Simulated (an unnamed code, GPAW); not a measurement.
# Reading EPR parameters

A 3d ion replaces Al in Al2O3, and the cell's charge is +0. A calculation (PBE+U, spin-orbit coupling in second variation, the unnamed code) gives:

| Quantity | Value |
| --- | --- |
| S | 3/2 |
| g | 1.9830, 1.9836, 1.9837 |
| D | -0.166 cm⁻¹ (-4.97 GHz) |
| E | -221 MHz |
| moment in its sphere | 2.40 μB |

Q: Name the magnetic ion and its oxidation state.

The centre is Cr³⁺ on a Al site. The spin sits on Cr, with 6 O at 1.94 to 2.00 Å round it. The site and the cell's charge make the ion 3+. High-spin ions of that charge with S = 3/2 are d3 and d7, Cr and Ni; the sign of the g shift picks Cr³⁺ d³. Low-spin ions are left aside. The shift is negative: in a shell less than half full the orbital moment opposes the spin.

Wall times in the study that this comes from, which may hold more runs than are used here, on shared hosts:

| program | run | level | formula | atoms | k-mesh | cutoff | hardware | runs | wall time |
| --- | --- | --- | --- | --- | --- | --- | --- | --- | --- |
| unnamed code | relaxation of atoms and fields at the nuclei | PBE+U, spin-polarised | Al7CrO12 | 20 | 2×2×2 | 420 eV | 8 threads of Arm Neoverse V2 | 1 | 8 s |
| unnamed code | SCF, magnetic anisotropy and fields at the nuclei | PBE+U, spin-polarised | Al7CrO12 | 20 | 3×3×2 | 420 eV | 8 threads of Arm Neoverse V2 | 4 | 40 s each |
| unnamed code | relaxation of atoms and fields at the nuclei | PBE+U, spin-polarised | Al3CrO6 | 10 | 3×3×3 | 420 eV | 8 threads of Arm Neoverse V2 | 1 | 5.1 s |
| unnamed code | SCF, magnetic anisotropy and fields at the nuclei | PBE+U, spin-polarised | Al3CrO6 | 10 | 4×4×4 | 420 eV | 8 threads of Arm Neoverse V2 | 1 | 19 s |
| unnamed code | SCF, magnetic anisotropy and fields at the nuclei | PBE, spin-polarised | Al7CrO12 | 20 | 3×3×2 | 420 eV | 8 threads of Arm Neoverse V2 | 1 | 38 s |
| unnamed code | SCF, magnetic anisotropy and fields at the nuclei | LDA, spin-polarised | Al7CrO12 | 20 | 3×3×2 | 420 eV | 8 threads of Arm Neoverse V2 | 1 | 19 s |
| unnamed code | SCF, magnetic anisotropy and fields at the nuclei | r2SCAN, spin-polarised | Al7CrO12 | 20 | 3×3×2 | 500 eV | 8 threads of Arm Neoverse V2 | 1 | 34 s |
| unnamed code | SCF, magnetic anisotropy and fields at the nuclei (altered settings) | PBE+U, spin-polarised | Al7CrO12 | 20 | 3×3×2 | 420 eV | 8 threads of Arm Neoverse V2 | 3 | 38 to 41 s each |
| unnamed code | SCF, magnetic anisotropy and fields at the nuclei | PBE+U, spin-polarised | Al7CrO12 | 20 | 2×2×2 | 420 eV | 8 threads of Arm Neoverse V2 | 1 | 34 s |
| unnamed code | SCF, magnetic anisotropy and fields at the nuclei | PBE+U, spin-polarised | Al7CrO12 | 20 | 3×3×2 | 350 eV | 8 threads of Arm Neoverse V2 | 1 | 38 s |
| unnamed code | SCF, magnetic anisotropy and fields at the nuclei | PBEsol+U, spin-polarised | Al7CrO12 | 20 | 3×3×2 | 420 eV | 8 threads of Arm Neoverse V2 | 1 | 40 s |
| unnamed code | SCF, magnetic anisotropy and fields at the nuclei | PBE+U, spin-polarised | Al7CrO12 | 20 | 3×3×2 | 1380 eV | 8 threads of Arm Neoverse V2 | 1 | 92 s |
| unnamed code | SCF and fields at the nuclei | HSE06, spin-polarised | Al7CrO12 | 20 | 2×2×2 | 420 eV | 8 threads of Arm Neoverse V2 | 1 | 41 s |

[Hosts, paths, dates, database ids (printed as entryN), source tags and the programs' standing remarks are cut or masked in the printed files.]
